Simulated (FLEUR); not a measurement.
# NaFeO2: parallel and opposed starts, part 2 of 3

A self-consistent run ends on one state, which hangs on the start. Several orders of NaFeO2 are started in FLEUR and their energies compared.

FLEUR MaX-R8.1; PBE with U = 4.5 eV on Fe d; all-electron FLAPW, Dirac cores, scalar-relativistic bands.

So far, largest spin moment in the muffin-tin sphere (μB): step 2 (order 1, typed as ferro +) 4.27.

## 3. Order 2, typed as antiferro q=(1/2,1/2,1/2) +-

An opposed order shows whether neighbours prefer unlike signs.

The cell is doubled to 8 atoms to hold this order. The mesh is halved along the doubled vector, so that both cells sample the same points. The k list default-1 (kpts.xml, not shown) is a Γ-centred 5×10×10 mesh.

The input, inp.xml:

```
<?xml version="1.0" encoding="UTF-8" standalone="no"?>
<fleurInput fleurInputVersion="0.39">
   <comment>
      NaFeO2
   </comment>
   <calculationSetup>
      <cutoffs Kmax="4.38" Gmax="13.1" GmaxXC="13.1" numbands="0"/>
      <scfLoop itmax="120" minDistance="0.0001" maxIterBroyd="15" imix="Anderson" alpha="0.05" precondParam="0.0" spinf="2.0" sdNocoIR="T"/>
      <coreElectrons ctail="T" frcor="F" kcrel="0" coretail_lmax="0"/>
      <xcFunctional name="pbe" relativisticCorrections="F"/>
      <magnetism jspins="2"/>
      <soc l_soc="F" theta="0.0" phi="0.0" spav="F"/>
      <expertModes spex="0" secvar="F"/>
      <geometryOptimization l_f="F" forcealpha="1.0" forcemix="BFGS" epsdisp="0.00001" epsforce="0.00001"/>
      <ldaU l_linMix="F" mixParam="0.05" spinf="1.0"/>
   </calculationSetup>
   <cell>
      <bzIntegration valenceElectrons="74.0" mode="hist" fermiSmearingEnergy="0.00183747">
         <kPointListSelection listName="default-1"/>
         <xi:include xmlns:xi="http://www.w3.org/2001/XInclude" href="kpts.xml"> </xi:include>
      </bzIntegration>
      <xi:include xmlns:xi="http://www.w3.org/2001/XInclude" href="sym.xml"> </xi:include>
      <bulkLattice scale="1.0">
         <bravaisMatrix>
            <row-1>    5.7032047619149164     3.2927468044644024    20.1711434542502204</row-1>
            <row-2>    0.0000000000566918     3.2927468044644024    20.1711434542691173</row-2>
            <row-3>    2.8516023809763555    -1.6463734022888930    20.1711434542502204</row-3>
         </bravaisMatrix>
      </bulkLattice>
   </cell>
   <atomSpecies>
      <species name="Sodium (Na)" element="Na" atomicNumber="11">
         <mtSphere radius="2.8" gridPoints="925" logIncrement="0.012"/>
         <atomicCutoffs lmax="10" lnonsphr="8"/>
         <electronConfig flipSpins="F">
            <coreConfig>(1s1/2)</coreConfig>
            <valenceConfig>(2s1/2) (2p1/2) (2p3/2) (3s1/2)</valenceConfig>
            <stateOccupation state="(3s1/2)" spinUp="0.500000" spinDown="0.500000"/>
         </electronConfig>
         <energyParameters s="3" p="3" d="3" f="4"/>
         <lo type="SCLO" l="0" n="2" eDeriv="0"/>
         <lo type="SCLO" l="1" n="2" eDeriv="0"/>
      </species>
      <species name="Iron (Fe) 4.000" element="Fe" atomicNumber="26">
         <mtSphere radius="2.42" gridPoints="801" logIncrement="0.015"/>
         <atomicCutoffs lmax="10" lnonsphr="8"/>
         <electronConfig flipSpins="F">
            <coreConfig>(1s1/2) (2s1/2) (2p1/2) (2p3/2)</coreConfig>
            <valenceConfig>(3s1/2) (3p1/2) (3p3/2) (4s1/2) (3d3/2) (3d5/2)</valenceConfig>
            <stateOccupation state="(3d3/2)" spinUp="2.0" spinDown="0.4"/>
            <stateOccupation state="(3d5/2)" spinUp="3.0" spinDown="0.6"/>
         </electronConfig>
         <energyParameters s="4" p="4" d="3" f="4"/>
         <ldaU l="2" U="4.5" J="0.0" l_amf="F"/>
         <lo type="SCLO" l="0" n="3" eDeriv="0"/>
         <lo type="SCLO" l="1" n="3" eDeriv="0"/>
      </species>
      <species name="Iron (Fe) -4.000" element="Fe" atomicNumber="26">
         <mtSphere radius="2.42" gridPoints="801" logIncrement="0.015"/>
         <atomicCutoffs lmax="10" lnonsphr="8"/>
         <electronConfig flipSpins="F">
            <coreConfig>(1s1/2) (2s1/2) (2p1/2) (2p3/2)</coreConfig>
            <valenceConfig>(3s1/2) (3p1/2) (3p3/2) (4s1/2) (3d3/2) (3d5/2)</valenceConfig>
            <stateOccupation state="(3d3/2)" spinUp="0.4" spinDown="2.0"/>
            <stateOccupation state="(3d5/2)" spinUp="0.6" spinDown="3.0"/>
         </electronConfig>
         <energyParameters s="4" p="4" d="3" f="4"/>
         <ldaU l="2" U="4.5" J="0.0" l_amf="F"/>
         <lo type="SCLO" l="0" n="3" eDeriv="0"/>
         <lo type="SCLO" l="1" n="3" eDeriv="0"/>
      </species>
      <species name="Oxygen (O)" element="O" atomicNumber="8">
         <mtSphere radius="1.37" gridPoints="453" logIncrement="0.023"/>
         <atomicCutoffs lmax="6" lnonsphr="4"/>
         <electronConfig flipSpins="F">
            <coreConfig>(1s1/2)</coreConfig>
            <valenceConfig>(2s1/2) (2p1/2) (2p3/2)</valenceConfig>
            <stateOccupation state="(2p1/2)" spinUp="0.666667" spinDown="0.666667"/>
            <stateOccupation state="(2p3/2)" spinUp="1.333333" spinDown="1.333333"/>
         </electronConfig>
         <energyParameters s="2" p="2" d="3" f="4"/>
      </species>
   </atomSpecies>
   <atomGroups>
      <atomGroup species="Sodium (Na)">
         <relPos label="                   1">-1.000/4.000 .0000000000 .0000000000</relPos>
         <relPos label="                   2">1.000/4.000 .0000000000 .0000000000</relPos>
         <force calculate="T" relaxXYZ="TTT"/>
      </atomGroup>
      <atomGroup species="Iron (Fe) 4.000">
         <relPos label="                   3">1.000/2.000 1.000/2.000 1.000/2.000</relPos>
         <force calculate="T" relaxXYZ="TTT"/>
      </atomGroup>
      <atomGroup species="Iron (Fe) -4.000">
         <relPos label="                   4">.0000000000 1.000/2.000 1.000/2.000</relPos>
         <force calculate="T" relaxXYZ="TTT"/>
      </atomGroup>
      <atomGroup species="Oxygen (O)">
         <relPos label="                   5">.3674305800 -.2348611600 -.2348611600</relPos>
         <relPos label="                   7">-.3674305800 .2348611600 .2348611600</relPos>
         <force calculate="T" relaxXYZ="TTT"/>
      </atomGroup>
      <atomGroup species="Oxygen (O)">
         <relPos label="                   6">-.1325694200 -.2348611600 -.2348611600</relPos>
         <relPos label="                   8">.1325694200 .2348611600 .2348611600</relPos>
         <force calculate="T" relaxXYZ="TTT"/>
      </atomGroup>
   </atomGroups>
   <output dos="F" band="F" slice="F">
      <bandDOS minEnergy="-.5*Htr" maxEnergy="0.5*Htr" sigma="0.015" storeEVData="T"/>
      <plotting iplot="0" polar="F">
         <plot TwoD="T" vec1="  1.0  0.0  0.0" vec2="  0.0  1.0  0.0" vec3="  0.0  0.0  1.0" zero="  0.0  0.0  0.0" file="plot"/>
      </plotting>
      <moessbauerParams electricFieldGradient="F" isomerShift="F" coreHyperfine="F" valenceHyperfine="F"/>
   </output>
</fleurInput>
```

The input, crystal.txt:

```
NaFeO2
&input film=F cartesian=F /
3.01800598916  1.74244657022  10.67410943399
0.00000000003  1.74244657022  10.67410943400
1.50900299459  -0.87122328514  10.67410943399
1.8897261246
1.0 1.0 1.0

8
11 0.00000000000  0.00000000000  0.00000000000
11 0.50000000000  0.00000000000  0.00000000000
26 0.75000000000  0.50000000000  0.50000000000 : 4.000
26 0.25000000000  0.50000000000  0.50000000000 : -4.000
8 0.61743058000  0.76513884000  0.76513884000
8 0.11743058000  0.76513884000  0.76513884000
8 0.88256942000  0.23486116000  0.23486116000
8 0.38256942000  0.23486116000  0.23486116000

&kpt div1=5 div2=10 div3=10 gamma=T /
```

Launch:

```
$ OMP_NUM_THREADS=1 inpgen -f crystal.txt > inpgen.log  # inp.xml is then edited as shown
$ OMP_NUM_THREADS=1 mpirun -n 4 fleur_MPI > fleur.log
```

The program printed:

```text
[banner, memory and clock lines left out]
Welcome to FLEUR        (www.flapw.de)
      MaX-Release 8.1          (www.max-centre.eu)

 ========== k-point set info ==========
 Selected k-point list: default-1
 k-point list type: mesh
 0 x 0 x 0
 Number of k points: 144

 ------------Calculation Setup---------------------------
 Number of PE/node        :            4
 Number of OMP-threads    :            1
 k-points in parallel     :            4
 pe's per k-point         :            1
 No of k-point loops      :           36
 Eigenvalue solver        :       lapack
 Number of basis functions:          870
 Approximate size of matrices (H+S) per k-point:         0.011 GB
 no density matrix found ... skipping LDA+U
 Reset of history
 Iteration:     1   Distance:      29.74769676 me/bohr^3
 Iteration:     2   Distance:      25.74154553 me/bohr^3
 Iteration:     3   Distance:      21.53993894 me/bohr^3
 Iteration:     4   Distance:      12.15499573 me/bohr^3
 Iteration:     5   Distance:      12.37258889 me/bohr^3
 Iteration:     6   Distance:       3.61357178 me/bohr^3
 Iteration:     7   Distance:       2.77724152 me/bohr^3
 Iteration:     8   Distance:       2.53156494 me/bohr^3
 Iteration:     9   Distance:       1.09606469 me/bohr^3
 Iteration:    10   Distance:       0.61173613 me/bohr^3
 Iteration:    11   Distance:       0.10030418 me/bohr^3
 Iteration:    12   Distance:       0.10394360 me/bohr^3
 Iteration:    13   Distance:       0.02751110 me/bohr^3
 Iteration:    14   Distance:       0.02072178 me/bohr^3
 Iteration:    15   Distance:       0.00656893 me/bohr^3
 Iteration:    16   Distance:       0.00280233 me/bohr^3
 Iteration:    17   Distance:       0.00268976 me/bohr^3
 Iteration:    18   Distance:       0.00139067 me/bohr^3
 Iteration:    19   Distance:       0.00072783 me/bohr^3
 Iteration:    20   Distance:       0.00028438 me/bohr^3
 Iteration:    21   Distance:       0.00009907 me/bohr^3

 ********************************************************************
 Run finished successfully
 Stop message:
   all done
 ********************************************************************

--- out.xml (last complete iteration) ---
<iteration numberForCurrentRun="   21" overallNumber="   21">
         [... left out ...]
         <bandgap value="1.7649499892" units="eV"/>
         <sumValenceSingleParticleEnergies value="-35.4469750597" units="Htr"/>
         <FermiEnergy value="0.3800185240" units="Htr"/>
         <valenceDensity>
            <mtCharges spin="1">
               <mtCharge atomType="1" total="4.4187202" s="1.0994564" p="3.1431939" d="0.1083132" f="0.0432492"/>
               <mtCharge atomType="2" total="9.5576913" s="1.2030743" p="3.2680289" d="4.9996017" f="0.0610637"/>
               <mtCharge atomType="3" total="5.2929705" s="1.1763008" p="3.2465775" d="0.7904029" f="0.0572607"/>
               <mtCharge atomType="4" total="2.0608221" s="0.6721352" p="1.3873826" d="0.0012025" f="0.0000786"/>
               <mtCharge atomType="5" total="2.3254264" s="0.6884743" p="1.6343043" d="0.0022957" f="0.0002924"/>
            </mtCharges>
            <mtCharges spin="2">
               <mtCharge atomType="1" total="4.4187202" s="1.0994564" p="3.1431939" d="0.1083132" f="0.0432492"/>
               <mtCharge atomType="2" total="5.2929705" s="1.1763008" p="3.2465775" d="0.7904029" f="0.0572607"/>
               <mtCharge atomType="3" total="9.5576913" s="1.2030743" p="3.2680289" d="4.9996017" f="0.0610637"/>
               <mtCharge atomType="4" total="2.3254264" s="0.6884743" p="1.6343043" d="0.0022957" f="0.0002924"/>
               <mtCharge atomType="5" total="2.0608221" s="0.6721352" p="1.3873826" d="0.0012025" f="0.0000786"/>
            </mtCharges>
            <spinDependentCharge spin="1" total="37.0000000" interstitial="4.5394008" mtSpheres="32.4605992"/>
            <spinDependentCharge spin="2" total="37.0000000" interstitial="4.5394008" mtSpheres="32.4605992"/>
            <totalCharge value="74.0000000000"/>
         </valenceDensity>
         [... left out ...]
         <magneticMomentsInMTSpheres units="muBohr">
            <globalMagMoment atomType="1" vec="0.00000   0.00000   0.00000"/>
            <localMagMoment atomType="1" vec="0.00000   0.00000   0.00000"/>
            <globalMagMoment atomType="2" vec="0.00000   0.00000   4.26472"/>
            <localMagMoment atomType="2" vec="0.00000   0.00000   4.26472"/>
            <globalMagMoment atomType="3" vec="0.00000   0.00000  -4.26472"/>
            <localMagMoment atomType="3" vec="0.00000   0.00000  -4.26472"/>
            <globalMagMoment atomType="4" vec="0.00000   0.00000  -0.26460"/>
            <localMagMoment atomType="4" vec="0.00000   0.00000  -0.26460"/>
            <globalMagMoment atomType="5" vec="0.00000   0.00000   0.26460"/>
            <localMagMoment atomType="5" vec="0.00000   0.00000   0.26460"/>
         </magneticMomentsInMTSpheres>
         [... left out ...]
         <totalEnergy value="    -3171.4615478791" units="Htr">
            <sumOfEigenvalues value="    -1775.5915626581">
               <coreElectrons value="-1740.1445875983"/>
               <valenceElectrons value="-35.4469750597"/>
            </sumOfEigenvalues>
            <densityCoulombPotentialIntegral value="-4754.3987343781"/>
            <densityEffectivePotentialIntegral value="-4980.9317341088"/>
            <chargeDenXCDenIntegral value="-175.0208211538"/>
            <FockExchangeEnergyValence value="0.0000000000"/>
            <FockExchangeEnergyCore value="0.0000000000"/>
         [... left out ...]
            <dftUCorrection value="-0.8583188924"/>
            <tkbTimesEntropy value="0.0000000000"/>
            <freeEnergy value="-3171.4615478791"/>
            <extrapolationTo0K value="-3171.4615478791"/>
         </totalEnergy>
         [... left out ...]
         <ldaUDensityMatrixConvergence>
            <distance spin="1" distance="0.000001"/>
            <distance spin="2" distance="0.000001"/>
         </ldaUDensityMatrixConvergence>
         <densityConvergence units="me/bohr^3">
            <chargeDensity spin="1" distance="0.0000567038"/>
            <chargeDensity spin="2" distance="0.0000567138"/>
            <overallChargeDensity distance="0.0000990659"/>
            <spinDensity distance="0.0000552222"/>
         </densityConvergence>
      </iteration>
```

Elapsed: 16 min, on 4 MPI ranks of Intel Xeon Platinum 8375C at 2.90GHz (Ice Lake), shared host; peak memory 1.1 GiB; 66 min of CPU time.

Spin moment in the muffin-tin sphere by atom:

```
atom  spin moment in the muffin-tin sphere (μB)
 Na1                                       0.00
 Na2                                       0.00
 Fe3                                       4.26
 Fe4                                      -4.26
  O5                                      -0.26
  O6                                       0.26
  O7                                      -0.26
  O8                                       0.26
```

Read from the output:

| Property | Result |
| --- | --- |
| free energy | -86299.8651 eV |
| program's band gap on this mesh (in a metal only a level spacing) | 1.765 eV |
| magnetization | 0 μB |
| final state | antiferromagnetic |

It lies 1.93 meV a seeded atom under the first start, and its largest moment is 4.26 μB against 4.27 μB.

## 4. Order 3, typed as antiferro q=(0,1/2,1/2) +-

Another pattern of signs weighs the neighbour shells otherwise.

The cell is doubled to 8 atoms to hold this order. The mesh is halved along the doubled vector, so that both cells sample the same points. The k list default-1 (kpts.xml, not shown) is a Γ-centred 10×5×10 mesh.

Edit inp.xml of step 3 so:

```diff
@@ -24,5 +24,5 @@
          <bravaisMatrix>
-            <row-1>    5.7032047619149164     3.2927468044644024    20.1711434542502204</row-1>
-            <row-2>    0.0000000000566918     3.2927468044644024    20.1711434542691173</row-2>
-            <row-3>    2.8516023809763555    -1.6463734022888930    20.1711434542502204</row-3>
+            <row-1>    2.8516023809385609     1.6463734022699956    10.0855717271345586</row-1>
+            <row-2>   -5.7032047618960195     3.2927468044455050    20.1711434542502204</row-2>
+            <row-3>   -2.8516023810141502    -1.6463734022699956    20.1711434542691173</row-3>
          </bravaisMatrix>
@@ -85,4 +85,7 @@
       <atomGroup species="Sodium (Na)">
-         <relPos label="                   1">-1.000/4.000 .0000000000 .0000000000</relPos>
-         <relPos label="                   2">1.000/4.000 .0000000000 .0000000000</relPos>
+         <relPos label="                   1">.0000000000 .0000000000 .0000000000</relPos>
+         <force calculate="T" relaxXYZ="TTT"/>
+      </atomGroup>
+      <atomGroup species="Sodium (Na)">
+         <relPos label="                   2">.0000000000 1.000/2.000 .0000000000</relPos>
          <force calculate="T" relaxXYZ="TTT"/>
@@ -90,3 +93,3 @@
       <atomGroup species="Iron (Fe) 4.000">
-         <relPos label="                   3">1.000/2.000 1.000/2.000 1.000/2.000</relPos>
+         <relPos label="                   3">1.000/2.000 .0000000000 1.000/2.000</relPos>
          <force calculate="T" relaxXYZ="TTT"/>
@@ -94,3 +97,3 @@
       <atomGroup species="Iron (Fe) -4.000">
-         <relPos label="                   4">.0000000000 1.000/2.000 1.000/2.000</relPos>
+         <relPos label="                   4">1.000/2.000 1.000/2.000 1.000/2.000</relPos>
          <force calculate="T" relaxXYZ="TTT"/>
@@ -98,4 +101,4 @@
       <atomGroup species="Oxygen (O)">
-         <relPos label="                   5">.3674305800 -.2348611600 -.2348611600</relPos>
-         <relPos label="                   7">-.3674305800 .2348611600 .2348611600</relPos>
+         <relPos label="                   5">-.2348611600 .0000000000 -.2348611600</relPos>
+         <relPos label="                   7">.2348611600 .0000000000 .2348611600</relPos>
          <force calculate="T" relaxXYZ="TTT"/>
@@ -103,4 +106,4 @@
       <atomGroup species="Oxygen (O)">
-         <relPos label="                   6">-.1325694200 -.2348611600 -.2348611600</relPos>
-         <relPos label="                   8">.1325694200 .2348611600 .2348611600</relPos>
+         <relPos label="                   6">-.2348611600 1.000/2.000 -.2348611600</relPos>
+         <relPos label="                   8">.2348611600 1.000/2.000 .2348611600</relPos>
          <force calculate="T" relaxXYZ="TTT"/>
```

The input, crystal.txt:

```
NaFeO2
&input film=F cartesian=F /
1.50900299457  0.87122328513  5.33705471700
-3.01800598915  1.74244657021  10.67410943399
-1.50900299461  -0.87122328513  10.67410943400
1.8897261246
1.0 1.0 1.0

8
11 0.00000000000  0.00000000000  0.00000000000
11 0.00000000000  0.50000000000  0.00000000000
26 0.50000000000  0.00000000000  0.50000000000 : 4.000
26 0.50000000000  0.50000000000  0.50000000000 : -4.000
8 0.76513884000  0.00000000000  0.76513884000
8 0.76513884000  0.50000000000  0.76513884000
8 0.23486116000  0.00000000000  0.23486116000
8 0.23486116000  0.50000000000  0.23486116000

&kpt div1=10 div2=5 div3=10 gamma=T /
```

The program printed:

```text
[banner, memory and clock lines left out]
Welcome to FLEUR        (www.flapw.de)
      MaX-Release 8.1          (www.max-centre.eu)

 ========== k-point set info ==========
 Selected k-point list: default-1
 k-point list type: mesh
 10 x 5 x 10
 Number of k points: 252

 [... set-up left out ...]
 no density matrix found ... skipping LDA+U
 Reset of history
 Iteration:     1   Distance:      29.70141498 me/bohr^3
 Iteration:     2   Distance:      25.74664735 me/bohr^3
 Iteration:     3   Distance:      21.50421158 me/bohr^3
[...]
[... left out ...]
            <freeEnergy value="-3171.4620214031"/>
            <extrapolationTo0K value="-3171.4620214031"/>
         </totalEnergy>
         [... left out ...]
         <ldaUDensityMatrixConvergence>
            <distance spin="1" distance="0.000006"/>
            <distance spin="2" distance="0.000006"/>
         </ldaUDensityMatrixConvergence>
         <densityConvergence units="me/bohr^3">
            <chargeDensity spin="1" distance="0.0000555251"/>
            <chargeDensity spin="2" distance="0.0000555252"/>
            <overallChargeDensity distance="0.0000911346"/>
            <spinDensity distance="0.0000634560"/>
         </densityConvergence>
      </iteration>
```

Run time: 22 min. Hardware: 4 MPI ranks; peak memory 1.1 GiB.

Spin moment in the muffin-tin sphere by atom:

```
atom  spin moment in the muffin-tin sphere (μB)
 Na1                                       0.03
 Na2                                      -0.03
 Fe3                                       4.23
 Fe4                                      -4.23
  O5                                      -0.09
  O6                                       0.09
  O7                                      -0.09
  O8                                       0.09
```

Read from the output:

```
free energy                                                       : -86299.8780 eV
program's band gap on this mesh (in a metal only a level spacing) : 2.014 eV
magnetization                                                     : 0 μB
final state                                                       : antiferromagnetic
```

It lies 8.37 meV a seeded atom under the first start, and its largest moment is 4.23 μB against 4.27 μB.

(Continued in part 3 of 3.)

[Logs and program files are shortened in this print: banners, set-up blocks, solver, clock and traceback lines can be left out without a mark of their own.]

[Logs are printed without paths, hosts, clocks, repeated set-up lines and the standing remarks that a program may print on its own settings, such as how far it seeks lower states.]

[Hosts, paths, dates, database ids (printed as entryN), source tags and the programs' standing remarks are cut or masked in the printed files.]

[Where a cell is said to come from a database of computed structures, the database is the Materials Project.]
